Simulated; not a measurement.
# Optical response of a layer of CdCl2 (model structure)

Aim: how much light one layer of CdCl2 (model structure) absorbs, and at which energies. The cell was made here by substitution or stacking, whether or not such a phase is known.

Program: an electronic-structure code. Level of theory: DFT, PBE, plane-wave PAW, default files, scalar-relativistic, independent-particle optical response without local fields. Results are calculated unless marked as measured.

**1. The starting structure**

The cell holds 3 atoms: 1 Cd and 2 Cl. Its edges and angles: a = 3.925 Å, b = 3.925 Å, c = 29.459 Å, α = 90.0°, β = 90.0°, γ = 90.0°. All Zn replaced by Cd in a single layer of ZnCl2. Vacuum lies along c. The height across the vacuum is the one that the program set for its solve, not the one typed.

Coordinates:

```cif
data_structure
_symmetry_space_group_name_H-M 'P 1'
_symmetry_Int_Tables_number 1
_cell_length_a 3.9247
_cell_length_b 3.9247
_cell_length_c 29.4590
_cell_angle_alpha 90.000
_cell_angle_beta 90.000
_cell_angle_gamma 90.000
_cell_volume 453.77
loop_
_atom_site_label
_atom_site_type_symbol
_atom_site_fract_x
_atom_site_fract_y
_atom_site_fract_z
_atom_site_occupancy
Cd1 Cd 0.00000 0.00000 0.31684 1
Cl2 Cl 0.50000 0.00000 0.36486 1
Cl3 Cl 0.00000 0.50000 0.26881 1
```

**2. Relaxation**

Spectra hang on bond lengths, so the cell is first brought to its minimum.

This step: DFT, PBE, plane-wave PAW, default files, scalar-relativistic, relaxation.

The input, input.yaml:

```yaml
crystal:
  lattice:
    - [3.92472393, 0.0, 0.0]
    - [0.0, 3.92472393, 0.0]
    - [0.0, 0.0, 18.6675]
  atoms:
    - { symbol: Cd, position: [0.0, 0.0, 0.5] }
    - { symbol: Cl, position: [0.5, 0.0, 0.57578716] }
    - { symbol: Cl, position: [0.0, 0.5, 0.42421284] }
  periodic: [true, true, false]
kpoints:
  mp_grid: { grid: [7, 7, 1] }
scf:
  occupations: { method: fermi_dirac, width: 0.05 }
hamiltonian:
  xc: pbe
  pseudopotentials: { kind: paw }
output:
  forces: true
  stress: true
relax:
  f_tol: 0.02
  max_steps: 50
  cell: {}
```

Command:

```
dft run input.yaml --threads 4 --pin off --max-ram 8192MiB --backend cpu --events-out ev --progress --plain --runs-dir out
```

Numbers of over 12 decimals in the logs are rounded to 6 here.

The program printed:

```text
Warning: crystal.periodic: the lattice vector that does not repeat stood 0.000° off the slab's normal, 18.668 Å along it as the deck builds it. The run solves the slab on a vector along the normal, 29.459 Å long, with every atom where it was (on the deck's vector they left 15.84 Å outside them, and the widest stretch free of ions among them is 1.41 Å). A fractional position that the run reports is one of the run's ce [...]
crystal.periodic: the lattice vector that does not repeat stood 0.000° off the slab's normal, 18.668 Å along it as the deck builds it. The run solves the slab on a vector along the normal, 29.459 Å long, with every atom where it was (on the deck's vector they left 15.84 Å outside them, and the widest stretch free of ions among them is 1.41 Å). A fractional position that the run reports is one of the run's cell, which [...]
Engine: dft, x86_64-unknown-linux-gnu
Pseudopotentials: kind: paw
Pseudopotential: Cd, paw, valence charge 20, recommended cutoff 420 eV (normal), Cd.paw
Pseudopotential: Cl, paw, valence charge 7, recommended cutoff 420 eV (normal), Cl.paw
Functional definition: PBE
  parameter kappa = 0.804
  parameter beta = 0.066725
  exchange = pbe_x(kappa = kappa, mu = beta*pi^2/3)
  correlation = pbe_c(beta = beta)
Crystal: 3 atoms, lattice volume = 453.771 Å³
Basis set: ecut = 420 eV, 8963 PW (Γ), exchange–correlation on 54×54×400 points (8 copies of the dense FFT grid, shifted against one another)
Bands: 21, of which v1, the nominal top of the filled ones, is band 17 counted from 1 (16 counted from 0)
Symmetry: 8 space group operations
Space group: P-4m2 (ITA 115), of the structure as read, at distance tolerance 7.7e-5 Å
k-points: 10 of 49
Non-local potential: Cd, projectors of the file, l = 0: 3, l = 1: 2, l = 2: 2, l = 3: 1
Non-local potential: Cl, projectors of the file, l = 0: 2, l = 1: 2, l = 2: 2
PAW form: soft (Blöchl's): semilocal exchange-correlation on the pseudo side does not see the compensation charge
PAW one-centre angular grid: Cd, 590 points (default); XC on 64 Gauss nodes
PAW one-centre angular grid: Cl, 110 points (default); XC on 64 Gauss nodes
Initial density: superposition of atomic densities (neutral atoms: chi_scale 0, normalization atom), corrected by the library's trained network
Initial wavefunctions: pseudopotential atomic-orbital guess
Functional: x = pbe(κ = 0.804, μ = 0.219515), c = pbe(β = 0.066725)
SCF iter   1: F=—  HF=-10416.495017 eV  |F-HF|=—  |Δ(HF+E_count)|=         —  Δρ=3.91e-4  dr2=2.06e-3  ethr=1.77e-3  ⟨swp⟩=12.8  Hψ=1607  notcnv=0
preconditioner: auto → Resta (q_TF=auto, 1.771 Å⁻¹)  ε∞=1.5  [insulator: Δε(μ)=3.976 eV  Ē_g=12.380 eV  σ=0.050 eV  W_gap=1.00  n_scr=44 (ndim 8)  ℏωp=8.9 eV  f_vac=0.797  D(μ)=0.00/eV (n_scr^D=0)  ε∞_Penn≈1.5  vacuum switching on, ρ_ref=1.1e-2 e/Å³]
SCF iter   2: F=—  HF=-10416.497971 eV  |F-HF|=—  |Δ(HF+E_count)|=   2.95e-3  Δρ=2.94e-4  dr2=7.73e-4  ethr=6.05e-6  ⟨swp⟩=3.5  Hψ=634  notcnv=0
SCF iter   3: F=—  HF=-10416.498017 eV  |F-HF|=—  |Δ(HF+E_count)|=   4.61e-5  Δρ=1.18e-4  dr2=1.00e-4  ethr=2.27e-6  ⟨swp⟩=2.0  Hψ=301  notcnv=0
SCF iter   4: F=—  HF=-10416.498375 eV  |F-HF|=—  |Δ(HF+E_count)|=   3.58e-4  Δρ=5.38e-5  dr2=1.60e-5  ethr=2.95e-7  ⟨swp⟩=3.1  Hψ=455  notcnv=0
SCF iter   5: F=—  HF=-10416.498218 eV  |F-HF|=—  |Δ(HF+E_count)|=   1.56e-4  Δρ=1.72e-5  dr2=3.40e-6  ethr=4.71e-8  ⟨swp⟩=2.6  Hψ=396  notcnv=0
SCF iter   6: F=—  HF=-10416.498218 eV  |F-HF|=—  |Δ(HF+E_count)|=   4.27e-7  Δρ=6.44e-6  dr2=2.54e-7  ethr=1.00e-8  ⟨swp⟩=2.7  Hψ=350  notcnv=0
SCF iter   7: F=-10416.498218 eV  HF=-10416.498218 eV  |F-HF|=1.51e-8  |Δ(HF+E_count)|=   2.52e-8  Δρ=1.91e-6  dr2=2.75e-8  ethr=2.94e-10  ⟨swp⟩=6.0  Hψ=880  notcnv=0
SCF 1 converged in 7 iterations: F = -10416.498218 eV  dr2 = 2.75e-8
  greatest PAW one-centre occupation: 1.000 electrons in one spin orbital (limit 2), on the Cd atom at site 0 (counted from 0), in its partial waves of l = 0
relax step   1: F+E_penalty+E_count = -10416.49821786 eV  Δ(F+E_penalty+E_count) = +0.000e0 eV  max|allowed force component| = 8.314e-1 eV/Å  Δτ_max = 0.0000 Å  P = +2.542 N/m  Ω = 453.771 Å³  fix = [c, alpha, beta]  reactions: c +0.000 N/m  (7 SCF iters, dr2 threshold 1.00e-7 eV, accepted)
Crystal: 3 atoms, lattice volume = 462.763 Å³
Basis set: ecut = 420 eV, 9099 PW (Γ), exchange–correlation on 54×54×400 points (8 copies of the dense FFT grid, shifted against one another)
Initial density: handed on by an earlier stage of this run
Initial wavefunctions: those handed on with the density
iter 1 solved again at ethr=5.88e-5 eV; its pass at ethr=3.10e-3 eV (dr2=2.00e-2 eV) is discarded
SCF iter   1: F=—  HF=-10416.617066 eV  |F-HF|=—  |Δ(HF+E_count)|=         —  Δρ=1.66e-3  dr2=2.04e-2  ethr=5.88e-5  ⟨swp⟩=2.0  Hψ=1426  notcnv=0
preconditioner: auto → Resta (q_TF=auto, 1.766 Å⁻¹)  ε∞=1.5  [insulator: Δε(μ)=3.718 eV  Ē_g=12.022 eV  σ=0.050 eV  W_gap=1.00  n_scr=44 (ndim 8)  ℏωp=8.8 eV  f_vac=0.792  D(μ)=0.00/eV (n_scr^D=0)  ε∞_Penn≈1.5  vacuum switching on, ρ_ref=1.0e-2 e/Å³]
SCF iter   2: F=—  HF=-10416.611696 eV  |F-HF|=—  |Δ(HF+E_count)|=   5.37e-3  Δρ=7.92e-4  dr2=1.45e-3  ethr=5.88e-5  ⟨swp⟩=2.2  Hψ=308  notcnv=0
SCF iter   3: F=—  HF=-10416.611501 eV  |F-HF|=—  |Δ(HF+E_count)|=   1.95e-4  Δρ=3.37e-4  dr2=2.72e-4  ethr=4.26e-6  ⟨swp⟩=2.4  Hψ=345  notcnv=0
SCF iter   4: F=—  HF=-10416.611367 eV  |F-HF|=—  |Δ(HF+E_count)|=   1.35e-4  Δρ=5.86e-5  dr2=9.07e-6  ethr=7.99e-7  ⟨swp⟩=2.1  Hψ=338  notcnv=0
SCF iter   5: F=—  HF=-10416.611370 eV  |F-HF|=—  |Δ(HF+E_count)|=   3.61e-6  Δρ=1.54e-5  dr2=6.96e-7  ethr=2.67e-8  ⟨swp⟩=3.1  Hψ=393  notcnv=0
SCF iter   6: F=-10416.611371 eV  HF=-10416.611371 eV  |F-HF|=2.45e-8  |Δ(HF+E_count)|=   4.30e-7  Δρ=3.85e-6  dr2=4.54e-8  ethr=8.82e-10  ⟨swp⟩=6.1  Hψ=888  notcnv=0
SCF 2 converged in 6 iterations: F = -10416.611371 eV  dr2 = 4.54e-8
relax step   2: F+E_penalty+E_count = -10416.61137063 eV  Δ(F+E_penalty+E_count) = -1.132e-1 eV  max|allowed force component| = 4.609e-2 eV/Å  Δτ_max = 0.1003 Å  P = +0.542 N/m  Ω = 462.763 Å³  energy of the carried Pulay correction = -2.532e-4 eV  fix = [c, alpha, beta]  reactions: c +0.000 N/m  (6 SCF iters, dr2 threshold 3.00e-7 eV, accepted)
Crystal: 3 atoms, lattice volume = 468.801 Å³
Basis set: ecut = 420 eV, 9179 PW (Γ), exchange–correlation on 54×54×400 points (8 copies of the dense FFT grid, shifted against one another)
iter 1 solved again at ethr=3.39e-7 eV; its pass at ethr=3.10e-3 eV (dr2=1.15e-4 eV) is discarded
SCF iter   1: F=—  HF=-10416.616523 eV  |F-HF|=—  |Δ(HF+E_count)|=         —  Δρ=1.57e-4  dr2=1.52e-4  ethr=3.39e-7  ⟨swp⟩=4.4  Hψ=1598  notcnv=0
preconditioner: auto → Resta (q_TF=auto, 1.762 Å⁻¹)  ε∞=1.5  [insulator: Δε(μ)=3.648 eV  Ē_g=12.021 eV  σ=0.050 eV  W_gap=1.00  n_scr=44 (ndim 8)  ℏωp=8.7 eV  f_vac=0.793  D(μ)=0.00/eV (n_scr^D=0)  ε∞_Penn≈1.5  vacuum switching on, ρ_ref=1.0e-2 e/Å³]
SCF iter   2: F=—  HF=-10416.616525 eV  |F-HF|=—  |Δ(HF+E_count)|=   2.10e-6  Δρ=7.73e-5  dr2=2.69e-5  ethr=3.39e-7  ⟨swp⟩=2.0  Hψ=264  notcnv=0
SCF iter   3: F=—  HF=-10416.616530 eV  |F-HF|=—  |Δ(HF+E_count)|=   5.75e-6  Δρ=2.75e-5  dr2=4.93e-6  ethr=7.92e-8  ⟨swp⟩=2.5  Hψ=338  notcnv=0
SCF iter   4: F=-10416.616531 eV  HF=-10416.616531 eV  |F-HF|=5.55e-8  |Δ(HF+E_count)|=   3.90e-7  Δρ=8.04e-6  dr2=2.26e-7  ethr=8.82e-10  ⟨swp⟩=4.9  Hψ=1132  notcnv=0
SCF 3 converged in 4 iterations: F = -10416.616531 eV  dr2 = 2.26e-7
relax step   3: F+E_penalty+E_count = -10416.61653082 eV  Δ(F+E_penalty+E_count) = -5.160e-3 eV  max|allowed force component| = 1.098e-2 eV/Å  Δτ_max = 0.0035 Å  P = +0.312 N/m  Ω = 468.801 Å³  energy of the carried Pulay correction = -4.204e-4 eV  fix = [c, alpha, beta]  reactions: c +0.000 N/m  (4 SCF iters, dr2 threshold 3.00e-7 eV, accepted)
[...]
relax step   4: F+E_penalty+E_count = -10416.62228833 eV  Δ(F+E_penalty+E_count) = -5.758e-3 eV  max|allowed force component| = 4.987e-2 eV/Å  Δτ_max = 0.0258 Å  P = -0.015 N/m  Ω = 483.593 Å³  energy of the carried Pulay correction = -8.210e-4 eV  fix = [c, alpha, beta]  reactions: c -0.000 N/m  (6 SCF iters, dr2 threshold 1.48e-7 eV, accepted)
[...]
relax step   5: F+E_penalty+E_count = -10416.62304308 eV  Δ(F+E_penalty+E_count) = -7.547e-4 eV  max|allowed force component| = 2.613e-2 eV/Å  Δτ_max = 0.0153 Å  P = -0.040 N/m  Ω = 488.430 Å³  energy of the carried Pulay correction = -9.493e-4 eV  fix = [c, alpha, beta]  reactions: c -0.000 N/m  (5 SCF iters, dr2 threshold 1.55e-7 eV, accepted)
[...]
relax step   6: F+E_penalty+E_count = -10416.62317175 eV  Δ(F+E_penalty+E_count) = -1.287e-4 eV  max|allowed force component| = 9.239e-4 eV/Å  Δτ_max = 0.0067 Å  P = +0.008 N/m  Ω = 489.123 Å³  energy of the carried Pulay correction = -9.675e-4 eV  fix = [c, alpha, beta]  reactions: c +0.000 N/m  (5 SCF iters, dr2 threshold 4.27e-8 eV, accepted)
Basis set: ecut = 420 eV, 9611 PW (Γ), exchange–correlation on 60×60×400 points (8 copies of the dense FFT grid, shifted against one another)
Initial wavefunctions: pseudopotential atomic-orbital guess (no wavefunctions were taken with the density)
iter 1 solved again at ethr=5.60e-6 eV; its pass at ethr=3.10e-3 eV (dr2=1.90e-3 eV) is discarded
SCF iter   1: F=—  HF=-10416.623881 eV  |F-HF|=—  |Δ(HF+E_count)|=         —  Δρ=5.23e-5  dr2=2.24e-6  ethr=5.60e-6  ⟨swp⟩=3.9  Hψ=2168  notcnv=0
eigensolver tolerance schedule: the retry pair's looser diagonalisation over-reported the residual by 848.18 of it (diagonalisation noise at an unbounded share of the residual, at the tolerance the schedule requests for it); recorded, not acted on — ethr = c·dr2/N_el stays at c = 1.0e-1
preconditioner: auto → Resta (q_TF=auto, 1.749 Å⁻¹)  ε∞=1.5  [insulator: Δε(μ)=3.645 eV  Ē_g=11.984 eV  σ=0.050 eV  W_gap=1.00  n_scr=44 (ndim 8)  ℏωp=8.6 eV  f_vac=0.797  D(μ)=0.00/eV (n_scr^D=0)  ε∞_Penn≈1.5  vacuum switching on, ρ_ref=1.0e-2 e/Å³]
SCF iter   2: F=—  HF=-10416.623995 eV  |F-HF|=—  |Δ(HF+E_count)|=   1.14e-4  Δρ=2.34e-5  dr2=5.31e-7  ethr=6.59e-9  ⟨swp⟩=3.7  Hψ=528  notcnv=0
SCF iter   3: F=—  HF=-10416.624020 eV  |F-HF|=—  |Δ(HF+E_count)|=   2.45e-5  Δρ=6.40e-6  dr2=5.78e-8  ethr=1.56e-9  ⟨swp⟩=2.1  Hψ=315  notcnv=0
SCF iter   4: F=—  HF=-10416.624023 eV  |F-HF|=—  |Δ(HF+E_count)|=   3.04e-6  Δρ=1.15e-6  dr2=3.67e-9  ethr=1.70e-10  ⟨swp⟩=3.2  Hψ=466  notcnv=0
SCF iter   5: F=—  HF=-10416.624023 eV  |F-HF|=—  |Δ(HF+E_count)|=   1.40e-7  Δρ=3.88e-7  dr2=2.25e-10  ethr=1.08e-11  ⟨swp⟩=3.2  Hψ=376  notcnv=0
SCF iter   6: F=-10416.624023 eV  HF=-10416.624023 eV  |F-HF|=1.18e-9  |Δ(HF+E_count)|=   4.03e-8  Δρ=6.35e-8  dr2=1.68e-11  ethr=1.00e-12  ⟨swp⟩=6.7  Hψ=1341  notcnv=0
SCF 7 converged in 6 iterations: F = -10416.624023 eV  dr2 = 1.68e-11
relax step   7: F+E_penalty+E_count = -10416.62402287 eV  Δ(F+E_penalty+E_count) = -8.511e-4 eV  max|allowed force component| = 8.579e-4 eV/Å  Δτ_max = 0.0000 Å  P = +0.004 N/m  Ω = 489.123 Å³  fix = [c, alpha, beta]  reactions: c +0.000 N/m  stress off target by 4.50e-3 N/m on what of the cell is left free  SCF on the basis re-selected at this cell (its energy is not comparable with the rows above)  (6 SCF iters)
basis re-selected at this cell: Δ(F+E_penalty+E_count) = -8.511e-4 eV, ΔP = -0.003 N/m vs the last step (what re-selecting the basis moved, of the pressure what is left beyond the Pulay correction that the steps carried, after the strain that the cell walked since its last selection, with what the two solves' SCF thresholds leave and, on support functions, any second-order correction that the steps lacked; it is no measure of the basis error at this ecutwfc). The dense FFT grid was sized anew with the basis: this SCF ran on 30×30×200 points, the steps before it on 27×27×200, so part of this shift can come from that change (see relax.cell in the input reference). [rest of the remark cut]
SCF converged after 6 iterations
Free energy (F): -10416.624023 eV
Harris-Foulkes:  -10416.624023 eV  (|F-HF|=1.18e-9)
Internal energy: -10416.624023 eV  (E = F + TS)
E sigma→0 (E₀):  -10416.624023 eV
Fermi energy:    -6.078289 eV
--- Per-component energies (eV) ---
  E_band       = -964.097903
  E_kinetic    = 824.953088
  E_local      = -43500.391055  (includes V_loc(G=0)·N_el)
  E_nonlocal   = 91.934450
  E_hartree    = 21309.311857
  E_xc         = -389.204854
  E_vxc        = -463.192884  (∫ρ·V_xc dr)
  E_paw        = -5403.216876  (= ΣΔE_a)
  E_vpaw       = -536.025434  (= ΣTr[D̂ρ^β])
  E_aug_tail   = 0.000195  (compensation charges beyond the density's cutoff)
  E_ewald      = 16649.989173
  E_smearing   = -0.000000  (= −TS)
  E_closure    = 0.000000  (closes the sum)
  Σ components = -10416.624023   (vs F -10416.624023, Δ=0.00e0)
--- Forces (eV/Å), atoms counted from 1 ---
  atom   1  Cd    -0.00000000     0.00000000     0.00000000
  atom   2  Cl     0.00000000    -0.00000000     0.00085786
  atom   3  Cl     0.00000000    -0.00000000    -0.00085786
  max |Σ_I F_I| component: 7.42e-17 eV/Å
--- 2D stress c σ (N/m, compression-positive) ---
        0.004499      -0.000000      -0.000000
       -0.000000       0.004499       0.000000
       -0.000000       0.000000       0.000000
  P = ½ c Tr σ = 0.0045 N/m
--- Relaxed structure (6 steps of the walk, 6 accepted, 1 SCFs on fresh bases) ---
  F+E_penalty+E_count = -10416.62402287 eV   max|allowed force component| = 8.579e-4 eV/Å   (the final SCF, on the basis selected at the relaxed cell)
  cell:  # Å, volume = 489.1229 Å³
    - [4.074739, 0, 0]
    - [0, 4.074739, 0.0]
    - [0, 0.0, 29.4590272372]
  atoms:
    - { symbol: Cd, position: [0, 0, 0.316838] }
    - { symbol: Cl, position: [0.5, 0, 0.366521] }
    - { symbol: Cl, position: [0, 0.5, 0.267156] }
```

The job ended after 20 s (4 threads of AMD EPYC 7R43, shared host; peak memory 0.73 GiB).

With the open boundary the program solves in a cell lengthened to 29.5 Å along the normal; volumes below are of that cell.

The steps of the relaxation:

| step | energy less that of the first step (eV) | largest force component (eV/Å) | volume (Å³) |
| --- | --- | --- | --- |
| 1 | 0.0000 | 0.8314 | 453.77 |
| 2 | -0.1132 | 0.0461 | 462.76 |
| 3 | -0.1183 | 0.0110 | 468.80 |
| 4 | -0.1241 | 0.0499 | 483.59 |
| 5 | -0.1248 | 0.0261 | 488.43 |
| 6 | -0.1250 | 0.0009 | 489.12 |
| 7* | -0.1258 | 0.0009 | 489.12 |

Relaxation steps marked * repeat the geometry before them on a plane-wave basis chosen anew for their cell, so energy and pressure can jump there.

Forces are held to the 8 operations that the run works with; a distortion that breaks them can't arise in this run.

| cell as run | before | after | change |
| --- | --- | --- | --- |
| a (Å) | 3.925 | 4.075 | +3.8 % |
| b (Å) | 3.925 | 4.075 | +3.8 % |

The atoms that moved most (Å, along periodic axes as changes of fractional coordinates times the final cell, across vacuum about the mean position):

| atom | dx | dy | dz | length |
| --- | --- | --- | --- | --- |
| Cl3 | 0.000 | 0.000 | -0.049 | 0.049 |
| Cl2 | 0.000 | 0.000 | 0.049 | 0.049 |

Final coordinates:

```xyz
3
Lattice="4.0747 0.0000 0.0000 0.0000 4.0747 0.0000 0.0000 0.0000 29.4590" Properties=species:S:1:pos:R:3
Cd    0.0000    0.0000    9.3338
Cl    2.0374    0.0000   10.7973
Cl    0.0000    2.0374    7.8702
```

The relaxation ends with a largest force component of 8.6e-4 eV/Å.

**3. Ground state and bands**

First the ground state: is it a metal or has it a gap?

This step: DFT, PBE, plane-wave PAW, default files, scalar-relativistic, ground state.

The cell differs from the one that the last finished run ended in (c 29.459 → 17.930 Å).

The input, input.yaml:

```yaml
crystal:
  lattice:
    - [4.0747388429, 0.0, 0.0]
    - [0.0, 4.0747388429, 0.0]
    - [0.0, 0.0, 17.93]
  atoms:
    - { symbol: Cd, position: [0.0, 0.0, 0.5] }
    - { symbol: Cl, position: [0.5, 0.0, 0.5816279707] }
    - { symbol: Cl, position: [0.0, 0.5, 0.4183720293] }
kpoints:
  mp_grid: { grid: [7, 7, 1] }
  band_path:
    path: [[0.5, 0.5, 0.0], [0.0, 0.0, 0.0], [0.0, 0.5, 0.0], [0.5, 0.5, 0.0]]
    npoints: 20
scf:
  occupations: { method: fermi_dirac, width: 0.05 }
  n_extra_bands: 7
hamiltonian:
  xc: pbe
  pseudopotentials: { kind: paw }
output:
  forces: true
  stress: true
  populations: true
  write_bands: true
```

The program printed:

```text
[...]
Crystal: 3 atoms, lattice volume = 297.701 Å³
Basis set: ecut = 420 eV, 5851 PW (Γ), exchange–correlation on 60×60×240 points (8 copies of the dense FFT grid, shifted against one another)
Bands: 24, of which v1, the nominal top of the filled ones, is band 17 counted from 1 (16 counted from 0)
Symmetry: 8 space group operations
[...]
k-points: 10 of 49
[...]
SCF iter   1: F=—  HF=-10416.621554 eV  |F-HF|=—  |Δ(HF+E_count)|=         —  Δρ=3.75e-4  dr2=8.47e-4  ethr=1.77e-3  ⟨swp⟩=8.9  Hψ=1415  notcnv=0  defer=9
[...]
SCF iter   7: F=-10416.624019 eV  HF=-10416.624019 eV  |F-HF|=1.38e-9  |Δ(HF+E_count)|=   2.03e-8  Δρ=1.15e-6  dr2=3.36e-9  ethr=2.94e-10  ⟨swp⟩=12.2  Hψ=1270  notcnv=0
SCF 1 converged in 7 iterations: F = -10416.624019 eV  dr2 = 3.36e-9
[...]
NSCF: frozen V_eff on 61 k-points
SCF converged after 7 iterations
Free energy (F): -10416.624019 eV
[...]
Internal energy: -10416.624019 eV  (E = F + TS)
E sigma→0 (E₀):  -10416.624019 eV
Fermi energy:    -3.112911 eV
[...]
--- Forces (eV/Å), atoms counted from 1 ---
  atom   1  Cd     0.00000000     0.00000000     0.00000000
  atom   2  Cl     0.00000000     0.00000000     0.00085923
  atom   3  Cl     0.00000000     0.00000000    -0.00085923
  max |Σ_I F_I| component: 6.20e-25 eV/Å
--- Stress (GPa, compression-positive) ---
        0.002512       0.000000       0.000000
        0.000000       0.002512       0.000000
        0.000000       0.000000       0.001325
  P = ⅓ Tr σ = 0.0021 GPa (0.021 kbar)
--- Band table (eV; the first three rows and the last of 10) ---
  k-point 0: bands = [... 13 lower, -5.9307, -5.2766, -4.9967, -4.9967, -1.3512, 1.0172, 2.6486, 2.8149, ... 3 higher]
  k-point 1: bands = [... 13 lower, -5.8790, -5.3078, -5.1399, -5.0009, -1.0709, 1.3877, 2.7401, 2.9331, ... 3 higher]
  k-point 2: bands = [... 13 lower, -5.7563, -5.4968, -5.2948, -5.0162, -0.5780, 2.1745, 2.7511, 3.3407, ... 3 higher]
  k-point 9: bands = [... 13 lower, -6.0752, -5.9873, -5.7195, -5.5527, 0.8725, 2.0439, 2.0767, 4.7387, ... 3 higher]
--- Löwdin populations: 3 sites ---
  site symbol       q [e]
     0     Cd     18.6293
     1     Cl      7.5909
     2     Cl      7.5909
  spilling = 0.005556 (of n_electrons = 34.000000)
```

Run time: 5.5 s. Hardware: 4 threads; peak memory 0.7 GiB.

Reading the cycles: dr2 is the Hartree energy of the density residual (eV), the measure of convergence; HF is the Harris–Foulkes estimate of the energy, which meets the free energy F at convergence.

This step gave:

| Quantity | Value |
| --- | --- |
| free energy | -10416.6240 eV |
| Fermi energy | -3.113 eV |
| gap by band count | 3.646 eV |
| electrons | 34 |
| symmetry operations | 8 |
| gap on the k-mesh | 3.646 eV |
| gap on the path | 3.646 eV |
| least direct gap on the path | 3.646 eV |

There is a gap, 3.65 eV on the path, so no carriers' term is needed.

Electronic bands along the path, in eV, zero at the Fermi level; v1 is the highest filled band, c1 the lowest empty one:

| point | v4 | v3 | v2 | v1 | c1 | c2 | c3 | c4 |
| --- | --- | --- | --- | --- | --- | --- | --- | --- |
| M | -2.92 | -2.92 | -2.68 | -2.49 | 4.05 | 5.07 | 5.07 | 7.91 |
| halfway | -3.04 | -2.50 | -2.27 | -2.14 | 3.13 | 5.82 | 5.98 | 6.20 |
| Γ | -2.82 | -2.16 | -1.88 | -1.88 | 1.76 | 4.13 | 5.76 | 5.93 |
| halfway | -2.68 | -2.33 | -2.15 | -1.90 | 2.42 | 5.10 | 5.86 | 6.32 |
| X | -2.52 | -2.45 | -2.36 | -1.93 | 2.86 | 5.63 | 6.54 | 7.21 |
| halfway | -3.24 | -2.61 | -2.44 | -2.25 | 3.60 | 5.49 | 5.76 | 7.40 |
| M | -2.92 | -2.92 | -2.68 | -2.49 | 4.05 | 5.07 | 5.07 | 7.91 |

(Part 1 of 2 ends here.)

[Logs are printed without paths, hosts, clocks, repeated set-up lines and the standing remarks that a program may print on its own settings, such as how far it seeks lower states.]

[Hosts, paths, dates, database ids (printed as entryN), source tags and the programs' standing remarks are cut or masked in the printed files.]
